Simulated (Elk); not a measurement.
## KBr: what the settings do to the optical spectrum

Aim: to see which settings the spectrum of KBr depends on, and what each costs.

Calculated with Elk 11.2.3 (patched build); DFT, LDA, all-electron APW+lo, Dirac cores, scalar-relativistic bands, independent-particle optical response without local fields.

## 1. The structure

Symmetry: Fm-3m, No. 225, cubic system. The conventional cell has a = 6.600 Å, b = 6.600 Å, c = 6.600 Å, α = 90.00°, β = 90.00°, γ = 90.00°. Nearest to Br lie 6 K at 3.30 Å. Nearest to K lie 6 Br at 3.30 Å. Farther neighbours and most contacts between anions are not listed.

As a file:

```cif
data_structure
_symmetry_space_group_name_H-M 'Fm-3m'
_symmetry_Int_Tables_number 225
_cell_length_a 6.6000
_cell_length_b 6.6000
_cell_length_c 6.6000
_cell_angle_alpha 90.000
_cell_angle_beta 90.000
_cell_angle_gamma 90.000
_cell_volume 287.50
loop_
_atom_site_label
_atom_site_type_symbol
_atom_site_symmetry_multiplicity
_atom_site_Wyckoff_symbol
_atom_site_fract_x
_atom_site_fract_y
_atom_site_fract_z
_atom_site_occupancy
Br1 Br 4 b 0.50000 0.00000 0.00000 1
K1 K 4 a 0.00000 0.00000 0.00000 1
```

## 2. Ground state

The self-consistent density comes first; it also tells whether there is a gap, which decides the occupations and the need for a Drude term.

This step: DFT, LDA, all-electron APW+lo, Dirac cores, scalar-relativistic bands, ground state (Elk 11.2.3 (patched build)).

elk.in reads:

```
tasks
  0
  120

xctype
  3

nempty
  12

lorbcnd
  .true.

rgkmax
  7.0

swidth
  0.0018375

maxscl
  100

epsengy
  1e-05

sppath
  './'

avec
  0.000000000000 6.236096211265 6.236096211265
  6.236096211265 0.000000000000 6.236096211265
  6.236096211265 6.236096211265 0.000000000000

atoms
  2
  'Br.in'
  1
  0.500000000000 0.500000000000 0.500000000000   0.000 0.000 0.000
  'K.in'
  1
  0.000000000000 0.000000000000 0.000000000000   0.000 0.000 0.000

ngridk
  8 8 8
```

Command:

```bash
OMP_NUM_THREADS=4 elk
```

Numbers of over 12 decimals in the logs are rounded to 6 here.

The log of the run:

```text
┌─────────────────────────┐
│ Elk code version 11.2.3 │
└─────────────────────────┘

All units are atomic (Hartree, Bohr, etc.)

┌─────────────────────────────────────────────────┐
│ Ground-state run starting from atomic densities │
└─────────────────────────────────────────────────┘

Lattice vectors :
   0.000000000       6.236096211       6.236096211
   6.236096211       0.000000000       6.236096211
   6.236096211       6.236096211       0.000000000

Reciprocal lattice vectors :
 -0.5037755267      0.5037755267      0.5037755267
[...]
Charges :
 core                        :    28.00000000
 valence                     :    26.00000000
 interstitial                :    2.922982268
 muffin-tins (core leakage)
  species : 1 (Br)
   atom 1                    :    33.50128329     (  0.1718070375E-04)
  species : 2 (K)
   atom 1                    :    17.57573444     ( -0.3353842770E-05)
 total in muffin-tins        :    51.07701773
 total calculated charge     :    53.99999378
 total charge                :    54.00000000
 error                       :   0.6222781906E-05

┌──────────────────────────────┐
│ Self-consistent loop stopped │
└──────────────────────────────┘

Wrote STATE.OUT
[key lines of the parts left out:]
total energy                :     -3204.0971100061
```

Wall time 6.6 s (4 threads of Arm Neoverse V1, shared host); peak memory 0.08 GiB; 20 s of CPU time.

This step gave:

```
total energy           : -3204 Ha
Fermi energy           : 0.1782 eV
DOS at the Fermi level : 2.00e-9 states/eV/cell
gap on the k-mesh      : 4.032 eV
direct gap on the mesh : 4.032 eV
```

There is a gap, 4.03 eV on this mesh (points off the mesh can give less), so no carriers' term is needed.

## 3. Independent particles

With the density converged, the vertical transitions are summed over the zone.

This step: DFT, LDA, all-electron APW+lo, Dirac cores, scalar-relativistic bands, independent-particle optical response without local fields (Elk 11.2.3 (patched build)).

Edit elk.in of step 2 so:

```diff
@@ -1,4 +1,6 @@
 tasks
-  0
-  120
+  121
+
+optcomp
+  1 1
 
@@ -17,9 +19,7 @@
 swidth
-  0.0018375
+  0.0055124
 
-maxscl
-  100
-
-epsengy
-  1e-05
+wplot
+  400 100 0
+  0.0 0.58799
```

Command:

```bash
OMP_NUM_THREADS=4 elk
```

The log of the run:

```text
┌─────────────────────────────────┐
│ Elk code version 11.2.3 started │
└─────────────────────────────────┘

┌────────────────────┐
│ Current task : 121 │
└────────────────────┘

Info(findsymcrys): atomic basis shift (lattice) :
  0.5000000000      0.5000000000      0.5000000000
See GEOMETRY.OUT for new atomic positions

Info(dielectric):
 dielectric tensor written to EPSILON_ij.OUT
 optical conductivity written to SIGMA_ij.OUT
 for components
  i = 1, j = 1

┌──────────────────┐
│ Elk code stopped │
└──────────────────┘
```

Wall time 0.76 s (4 threads); peak memory 0.04 GiB; 3 s of CPU time.

Numbers from this step:

- electronic dielectric constant ε∞, mean over x, y and z (by symmetry where fewer were run): 2.907
- main peak of Im epsilon, first axis: 6.829 eV

Values under the direct gap are tails of Lorentzian lines. Im ε, E ∥ x against photon energy; read off at these points:

```tsv
photon energy (eV)	Im ε, E ∥ x
0.00	0
0.50	0.00468
1.00	0.00971
1.50	0.0155
2.00	0.0228
2.50	0.0327
3.00	0.0482
3.50	0.0796
4.00	0.244
4.50	0.859
5.00	0.743
5.40	1.58
5.50	1.41
6.00	2.23
6.50	3.47
6.84	4.56
7.00	4.07
7.50	2.96
8.00	2.33
8.50	2.83
9.00	4.48
9.50	3.42
10.00	2.82
10.50	1.85
11.00	1.09
11.50	0.700
12.00	0.848
12.50	0.793
13.00	0.553
13.50	0.348
14.00	0.409
14.50	1.07
15.00	1.70
15.50	1.29
```

## 4. RPA with local fields

The induced potential is part of this response.

This step: DFT, LDA, all-electron APW+lo, Dirac cores, scalar-relativistic bands, RPA, optical limit (Elk 11.2.3 (patched build)).

Edit elk.in of step 3 so:

```diff
@@ -1,3 +1,9 @@
 tasks
-  121
+  320
+
+fxctype
+  1
+
+gmaxrf
+  2.0
```

Command:

```bash
OMP_NUM_THREADS=4 elk
```

The log of the run:

```text
┌─────────────────────────────────┐
│ Elk code version 11.2.3 started │
└─────────────────────────────────┘

┌────────────────────┐
│ Current task : 320 │
└────────────────────┘

Info(findsymcrys): atomic basis shift (lattice) :
  0.5000000000      0.5000000000      0.5000000000
See GEOMETRY.OUT for new atomic positions

Info(tddftlr):
 Dielectric tensor written to EPSILON_TDDFT_ij.OUT
 Inverse written to EPSINV_TDDFT_ij.OUT
 Macroscopic part written to EPSM_TDDFT_ij.OUT
 for components
  i = 1, j = 1

 Faraday angle parameters Δδ and Δβ written to FARADAY.OUT
 MOKE Kerr angle written to KERR_TDDFT.OUT
 Magnetic linear dichroism (MLD) spectrum written to MLD.OUT

 Note that the q-vector is zero and therefore the head of the
 tensor is a 3 × 3 matrix and the wings are 3 × ngrf matrices

┌──────────────────┐
│ Elk code stopped │
└──────────────────┘
```

Wall time 2.3 min (4 threads); peak memory 0.15 GiB; 8.6 min of CPU time.

This step gave:

| Item | Value |
| --- | --- |
| electronic dielectric constant ε∞, mean over x, y and z (by symmetry where fewer were run) | 2.448 |
| main peak of Im epsilon, first axis | 6.913 eV |
| centre of weight of the strongest loss peak in the window | 12.40 eV |

The runs together. Table of Im ε by photon energy; read off at these points:

```tsv
photon energy (eV)	base run	RPA with local fields
0.00	0	-
0.50	0.00468	0.00337
1.00	0.00971	0.00700
1.50	0.0155	0.0112
2.00	0.0228	0.0165
2.50	0.0327	0.0239
3.00	0.0482	0.0356
3.50	0.0796	0.0606
4.00	0.244	0.203
4.50	0.859	0.727
5.00	0.743	0.585
5.40	1.58	1.25
5.50	1.41	1.12
6.00	2.23	1.35
6.50	3.47	2.10
6.84	4.56	3.06
6.92	4.43	3.12
7.00	4.07	3.02
7.50	2.96	2.29
8.00	2.33	1.56
8.50	2.83	1.37
9.00	4.48	1.87
9.50	3.42	2.32
10.00	2.82	2.43
10.12	2.51	2.45
10.50	1.85	2.06
11.00	1.09	1.98
11.50	0.700	1.05
12.00	0.848	0.875
12.50	0.793	0.822
13.00	0.553	0.514
13.50	0.348	0.295
14.00	0.409	0.184
14.50	1.07	0.271
15.00	1.70	0.419
15.50	1.29	0.680
```

ε∞ goes from 2.91 to 2.45 and the main peak goes from 6.83 to 6.91 eV, at 20 times the base run's time with the bands' step included (this step alone took 2.3 min, against 0.76 s).

## 5. Bootstrap kernel

The bootstrap kernel takes its long-range strength from the dielectric function itself, with no typed parameter.

This step: DFT, LDA, all-electron APW+lo, Dirac cores, scalar-relativistic bands, linear-response TDDFT with the bootstrap kernel, optical limit (Elk 11.2.3 (patched build)).

Edit elk.in of step 4 so:

```diff
@@ -4,3 +4,3 @@
 fxctype
-  1
+  210
```

Command:

```bash
OMP_NUM_THREADS=4 elk
```

The log of the run:

```text
┌─────────────────────────────────┐
│ Elk code version 11.2.3 started │
└─────────────────────────────────┘

┌────────────────────┐
│ Current task : 320 │
└────────────────────┘

Info(findsymcrys): atomic basis shift (lattice) :
  0.5000000000      0.5000000000      0.5000000000
See GEOMETRY.OUT for new atomic positions
Info(tddftlr): done 10 bootstrap iterations
 head of matrix v⁻¹⸍² f_xc v⁻¹⸍² :   0.2464907730
  multiplied by -4π gives α :   -3.097494406

Info(tddftlr):
 Dielectric tensor written to EPSILON_TDDFT_ij.OUT
 Inverse written to EPSINV_TDDFT_ij.OUT
 Macroscopic part written to EPSM_TDDFT_ij.OUT
 for components
  i = 1, j = 1

 Faraday angle parameters Δδ and Δβ written to FARADAY.OUT
 MOKE Kerr angle written to KERR_TDDFT.OUT
 Magnetic linear dichroism (MLD) spectrum written to MLD.OUT

 Note that the q-vector is zero and therefore the head of the
 tensor is a 3 × 3 matrix and the wings are 3 × ngrf matrices

┌──────────────────┐
│ Elk code stopped │
└──────────────────┘
```

The job ended after 2.4 min (4 threads; peak memory 0.15 GiB).

This step gave:

```
electronic dielectric constant ε∞, mean over x, y and z (by symmetry where fewer were run) : 2.833
main peak of Im epsilon, first axis                                                        : 6.096 eV
centre of weight of the strongest loss peak in the window                                  : 11.97 eV
```

The Im ε has structure finer than the step of the table below, so its rows give means over 0.5 eV, whole bins alone (the curve runs from 0.0400 to 16.0 eV). Peaks (eV: height): RPA with local fields 5.40: 1.25, 6.92: 3.12, 10.12: 2.45; bootstrap kernel 4.52: 1.73, 5.36: 2.70, 6.08: 4.71, 6.64: 4.26, 9.08: 2.81.

The runs together. Table of Im ε by photon energy; means over each step:

```tsv
photon energy (eV)	RPA with local fields	bootstrap kernel
0.5	0.00338	0.00547
1.0	0.00703	0.0114
1.5	0.0113	0.0185
2.0	0.0166	0.0279
2.5	0.0240	0.0416
3.0	0.0361	0.0652
3.5	0.0634	0.124
4.0	0.183	0.403
4.5	0.584	1.31
5.0	0.642	1.51
5.5	1.02	2.18
6.0	1.45	3.57
6.5	2.34	3.93
7.0	2.91	3.11
7.5	2.21	2.02
8.0	1.54	1.55
8.5	1.35	1.64
9.0	1.87	2.41
9.5	2.23	2.39
10.0	2.36	2.17
10.5	2.09	1.69
11.0	1.81	1.23
11.5	1.02	0.702
12.0	0.836	0.667
12.5	0.776	0.645
13.0	0.516	0.442
13.5	0.311	0.277
14.0	0.188	0.191
14.5	0.273	0.317
15.0	0.430	0.552
15.5	0.691	0.896
```

Against “RPA with local fields”: ε∞ goes from 2.45 to 2.83, the main peak, at 6.91 eV before, now lies at 6.10 eV (another peak of like height takes the lead) and the centre of weight of the strongest loss peak goes from 12.4 to 12.0 eV, at about the same cost with the bands' step included (this step alone took 2.4 min, against 2.3 min).

## 6. Ground state with PBE

The potential changes, so the ground state is converged anew from the last density.

This step: DFT, PBE, all-electron APW+lo, Dirac cores, scalar-relativistic bands, ground state (Elk 11.2.3 (patched build)).

Edit elk.in of step 5 so:

```diff
@@ -1,15 +1,7 @@
 tasks
-  320
-
-fxctype
-  210
-
-gmaxrf
-  2.0
-
-optcomp
-  1 1
+  1
+  120
 
 xctype
-  3
+  20
 
@@ -25,7 +17,9 @@
 swidth
-  0.0055124
+  0.0018375
 
-wplot
-  400 100 0
-  0.0 0.58799
+maxscl
+  100
+
+epsengy
+  1e-05
```

Command:

```bash
OMP_NUM_THREADS=4 elk
```

The log of the run:

```text
lear-nuclear             :     -349.61519574023
 electron-nuclear            :     -7043.2187020520
 Hartree                     :      1036.8298584410
 Madelung                    :     -3868.5458013890
 xc potential                :     -161.40691128956
 exchange                    :     -123.20087923981
 correlation                 :     -2.466660
 electron entropic           :    -0.42625169182371E-11
 total energy                :     -3207.5921616105

Density of states at Fermi energy :   0.5442257563E-07
[...]
Charges :
 core                        :    28.00000000
 valence                     :    26.00000000
 interstitial                :    2.879849122
 muffin-tins (core leakage)
  species : 1 (Br)
   atom 1                    :    33.52986477     (  0.2298088896E-04)
  species : 2 (K)
   atom 1                    :    17.59028611     ( -0.1018752194E-06)
 total in muffin-tins        :    51.12015088
 total calculated charge     :    53.99998473
 total charge                :    54.00000000
 error                       :   0.1526709237E-04

┌──────────────────────────────┐
│ Self-consistent loop stopped │
└──────────────────────────────┘

Wrote STATE.OUT
[key lines of the parts left out:]
total energy                :     -3208.9003961638
```

Run time: 8 s. Hardware: 4 threads; peak memory 0.09 GiB.

Read-outs, printed or worked out from the files:

| Property | Result |
| --- | --- |
| total energy | -3209 Ha |
| Fermi energy | 0.4521 eV |
| gap on the k-mesh | 4.452 eV |
| direct gap on the mesh | 4.452 eV |

With PBE the gap on the mesh is 4.45 eV, against 4.03 eV in the first ground state.

## 7. Functional PBE

The cell stays as it is, so only the potential changes with the functional.

This step: DFT, PBE, all-electron APW+lo, Dirac cores, scalar-relativistic bands, independent-particle optical response without local fields (Elk 11.2.3 (patched build)).

Edit elk.in of step 6 so:

```diff
@@ -1,4 +1,6 @@
 tasks
-  1
-  120
+  121
+
+optcomp
+  1 1
 
@@ -17,9 +19,7 @@
 swidth
-  0.0018375
+  0.0055124
 
-maxscl
-  100
-
-epsengy
-  1e-05
+wplot
+  400 100 0
+  0.0 0.58799
```

Command:

```bash
OMP_NUM_THREADS=4 elk
```

The log of the run:

```text
┌─────────────────────────────────┐
│ Elk code version 11.2.3 started │
└─────────────────────────────────┘

Info(readinput): the functional depends on the density's gradient
 muffin-tin radial points multiplied by    2.00000
 (not where nrmtscf is given)

┌────────────────────┐
│ Current task : 121 │
└────────────────────┘

Info(findsymcrys): atomic basis shift (lattice) :
  0.5000000000      0.5000000000      0.5000000000
See GEOMETRY.OUT for new atomic positions

Info(dielectric):
 dielectric tensor written to EPSILON_ij.OUT
 optical conductivity written to SIGMA_ij.OUT
 for components
  i = 1, j = 1

┌──────────────────┐
│ Elk code stopped │
└──────────────────┘
```

The job ended after 0.82 s (4 threads; peak memory 0.04 GiB; 3.4 s of CPU time).

Numbers from this step:

```
electronic dielectric constant ε∞, mean over x, y and z (by symmetry where fewer were run) : 2.771
main peak of Im epsilon, first axis                                                        : 7.156 eV
```

The runs together. Im ε against photon energy; read off at these points:

```tsv
photon energy (eV)	base run	functional PBE
0.00	0	0
0.50	0.00468	0.00382
1.00	0.00971	0.00788
1.50	0.0155	0.0125
2.00	0.0228	0.0180
2.50	0.0327	0.0251
3.00	0.0482	0.0352
3.50	0.0796	0.0513
4.00	0.244	0.0862
4.50	0.859	0.247
5.00	0.743	0.812
5.40	1.58	0.732
5.50	1.41	0.937
6.00	2.23	1.13
6.50	3.47	3.19
6.84	4.56	3.32
7.00	4.07	4.10
7.16	3.49	4.49
7.50	2.96	3.28
8.00	2.33	2.41
8.50	2.83	2.21
9.00	4.48	3.20
9.32	3.48	4.44
9.50	3.42	3.66
10.00	2.82	3.15
10.50	1.85	2.06
11.00	1.09	1.38
11.50	0.700	0.658
12.00	0.848	0.757
12.50	0.793	0.851
13.00	0.553	0.660
13.50	0.348	0.553
14.00	0.409	0.374
14.50	1.07	1.02
15.00	1.70	1.71
15.50	1.29	1.34
```

ε∞ goes from 2.91 to 2.77 and the main peak goes from 6.83 to 7.16 eV, at about the same cost with the bands' step included (this step alone took 0.82 s, against 0.76 s).

## 8. Ground state with TB-mBJ

This step: DFT, mBJ, all-electron APW+lo, Dirac cores, scalar-relativistic bands, ground state (Elk 11.2.3 (patched build)).

Edit elk.in of step 7 so:

```diff
@@ -1,9 +1,10 @@
 tasks
-  121
-
-optcomp
-  1 1
+  1
+  120
 
 xctype
-  20
+  100 208 12
+
+metagga
+  .true.
 
@@ -19,7 +20,9 @@
 swidth
-  0.0055124
+  0.0018375
 
-wplot
-  400 100 0
-  0.0 0.58799
+maxscl
+  100
+
+epsengy
+  1e-05
```

Command:

```bash
OMP_NUM_THREADS=4 elk
```

The log of the run:

```text
    1037.6466293272
 Madelung                    :     -3872.0567832243
 xc potential                :     -166.51009565589
 exchange                    :      0.000000
 correlation                 :      0.000000
 electron entropic           :    -0.42867085507165E-11
 total energy                :     -3080.1574937185

Density of states at Fermi energy :   0.5442133477E-07
 (states/Hartree/unit cell)

Estimated indirect band gap :   0.1642294086
 from k-point 1 to k-point 1
Estimated direct band gap   :   0.1642294086
 at k-point 1

[...]
valence                     :    26.00000000
 interstitial                :    2.638330196
 muffin-tins (core leakage)
  species : 1 (Br)
   atom 1                    :    33.70205774     (  0.2126315002E-04)
  species : 2 (K)
   atom 1                    :    17.65961206     (  0.8148379926E-07)
 total in muffin-tins        :    51.36166980
 total calculated charge     :    53.99998761
 total charge                :    54.00000000
 error                       :   0.1238764930E-04

Tran-Blaha '09 constant c :    1.362600054

┌──────────────────────────────┐
│ Self-consistent loop stopped │
└──────────────────────────────┘

Wrote STATE.OUT
[key lines of the parts left out:]
total energy                :     -3082.7177391766
```

Run time: 27 s. Hardware: 4 threads; peak memory 0.18 GiB; 81 s of CPU time.

This step gave:

```
Fermi energy           : 1.079 eV
gap on the k-mesh      : 7.008 eV
direct gap on the mesh : 7.008 eV
```

With TB-mBJ the gap on the mesh is 7.01 eV, against 4.03 eV in the first ground state.

## 9. Functional TB-mBJ

The TB-mBJ potential is a meta-GGA potential fitted to gaps; it has no energy functional, so it serves for bands and spectra only.

This step: DFT, mBJ, all-electron APW+lo, Dirac cores, scalar-relativistic bands, independent-particle optical response without local fields (Elk 11.2.3 (patched build)).

Edit elk.in of step 8 so:

```diff
@@ -1,4 +1,6 @@
 tasks
-  1
-  120
+  121
+
+optcomp
+  1 1
 
@@ -20,9 +22,7 @@
 swidth
-  0.0018375
+  0.0055124
 
-maxscl
-  100
-
-epsengy
-  1e-05
+wplot
+  400 100 0
+  0.0 0.58799
```

Command:

```bash
OMP_NUM_THREADS=4 elk
```

The log of the run:

```text
┌─────────────────────────────────┐
│ Elk code version 11.2.3 started │
└─────────────────────────────────┘

Info(readinput): parameters set by metagga option
 lmaxi : 2
 gmaxvr :    16.00000000
 nrmtscf :    3.000000000
 msmgmt : 4
 epspot :    1000000.000
 epsengy :   0.1000000000E-05
 rminall :   0.1000000000E-04

┌────────────────────┐
│ Current task : 121 │
└────────────────────┘

Info(findsymcrys): atomic basis shift (lattice) :
  0.5000000000      0.5000000000      0.5000000000
See GEOMETRY.OUT for new atomic positions

Info(dielectric):
 dielectric tensor written to EPSILON_ij.OUT
 optical conductivity written to SIGMA_ij.OUT
 for components
  i = 1, j = 1

┌──────────────────┐
│ Elk code stopped │
└──────────────────┘
```

The job ended after 0.93 s (4 threads; peak memory 0.07 GiB).

This step gave:

```
electronic dielectric constant ε∞, mean over x, y and z (by symmetry where fewer were run) : 2.264
main peak of Im epsilon, first axis                                                        : 10.53 eV
```

TB-mBJ gaps from this build of Elk lie 0.1 to 0.25 eV off published all-electron values in test cases.

The Im ε has structure finer than the step of the table below, so its rows give means over 0.5 eV, whole bins alone (the curve runs from 0 to 16.0 eV). Peaks (eV: height): base run 6.84: 4.56, 9.04: 4.56, 15.04: 1.70; functional TB-mBJ 9.08: 3.87, 10.52: 4.22, 15.64: 1.69.

The runs together. Im ε against photon energy; means over each step:

```tsv
photon energy (eV)	base run	functional TB-mBJ
0.5	0.00470	0.00156
1.0	0.00974	0.00317
1.5	0.0156	0.00488
2.0	0.0229	0.00675
2.5	0.0329	0.00886
3.0	0.0487	0.0113
3.5	0.0828	0.0143
4.0	0.223	0.0180
4.5	0.691	0.0227
5.0	0.809	0.0292
5.5	1.33	0.0386
6.0	2.31	0.0537
6.5	3.78	0.0840
7.0	4.03	0.197
7.5	2.94	0.498
8.0	2.28	1.07
8.5	2.70	2.12
9.0	3.97	3.37
9.5	3.35	3.15
10.0	2.75	3.04
10.5	1.81	3.87
11.0	1.06	3.35
11.5	0.690	2.90
12.0	0.805	1.68
12.5	0.775	0.951
13.0	0.554	0.804
13.5	0.373	1.00
14.0	0.442	1.14
14.5	1.10	1.14
15.0	1.62	1.41
15.5	1.24	1.64
```

ε∞ goes from 2.91 to 2.26 and the main peak, at 6.83 eV before, now lies at 10.5 eV, at 3.8 times the base run's time with the bands' step included (this step alone took 0.93 s, against 0.76 s).

[end of part 1 of 2]

[Machine, clock and banner lines and Python warnings are left out of the logs.]

[Logs are printed without paths, hosts, clocks, repeated set-up lines and the standing remarks that a program may print on its own settings, such as how far it seeks lower states.]

[Hosts, paths, dates, database ids (printed as entryN), source tags and the programs' standing remarks are cut or masked in the printed files.]
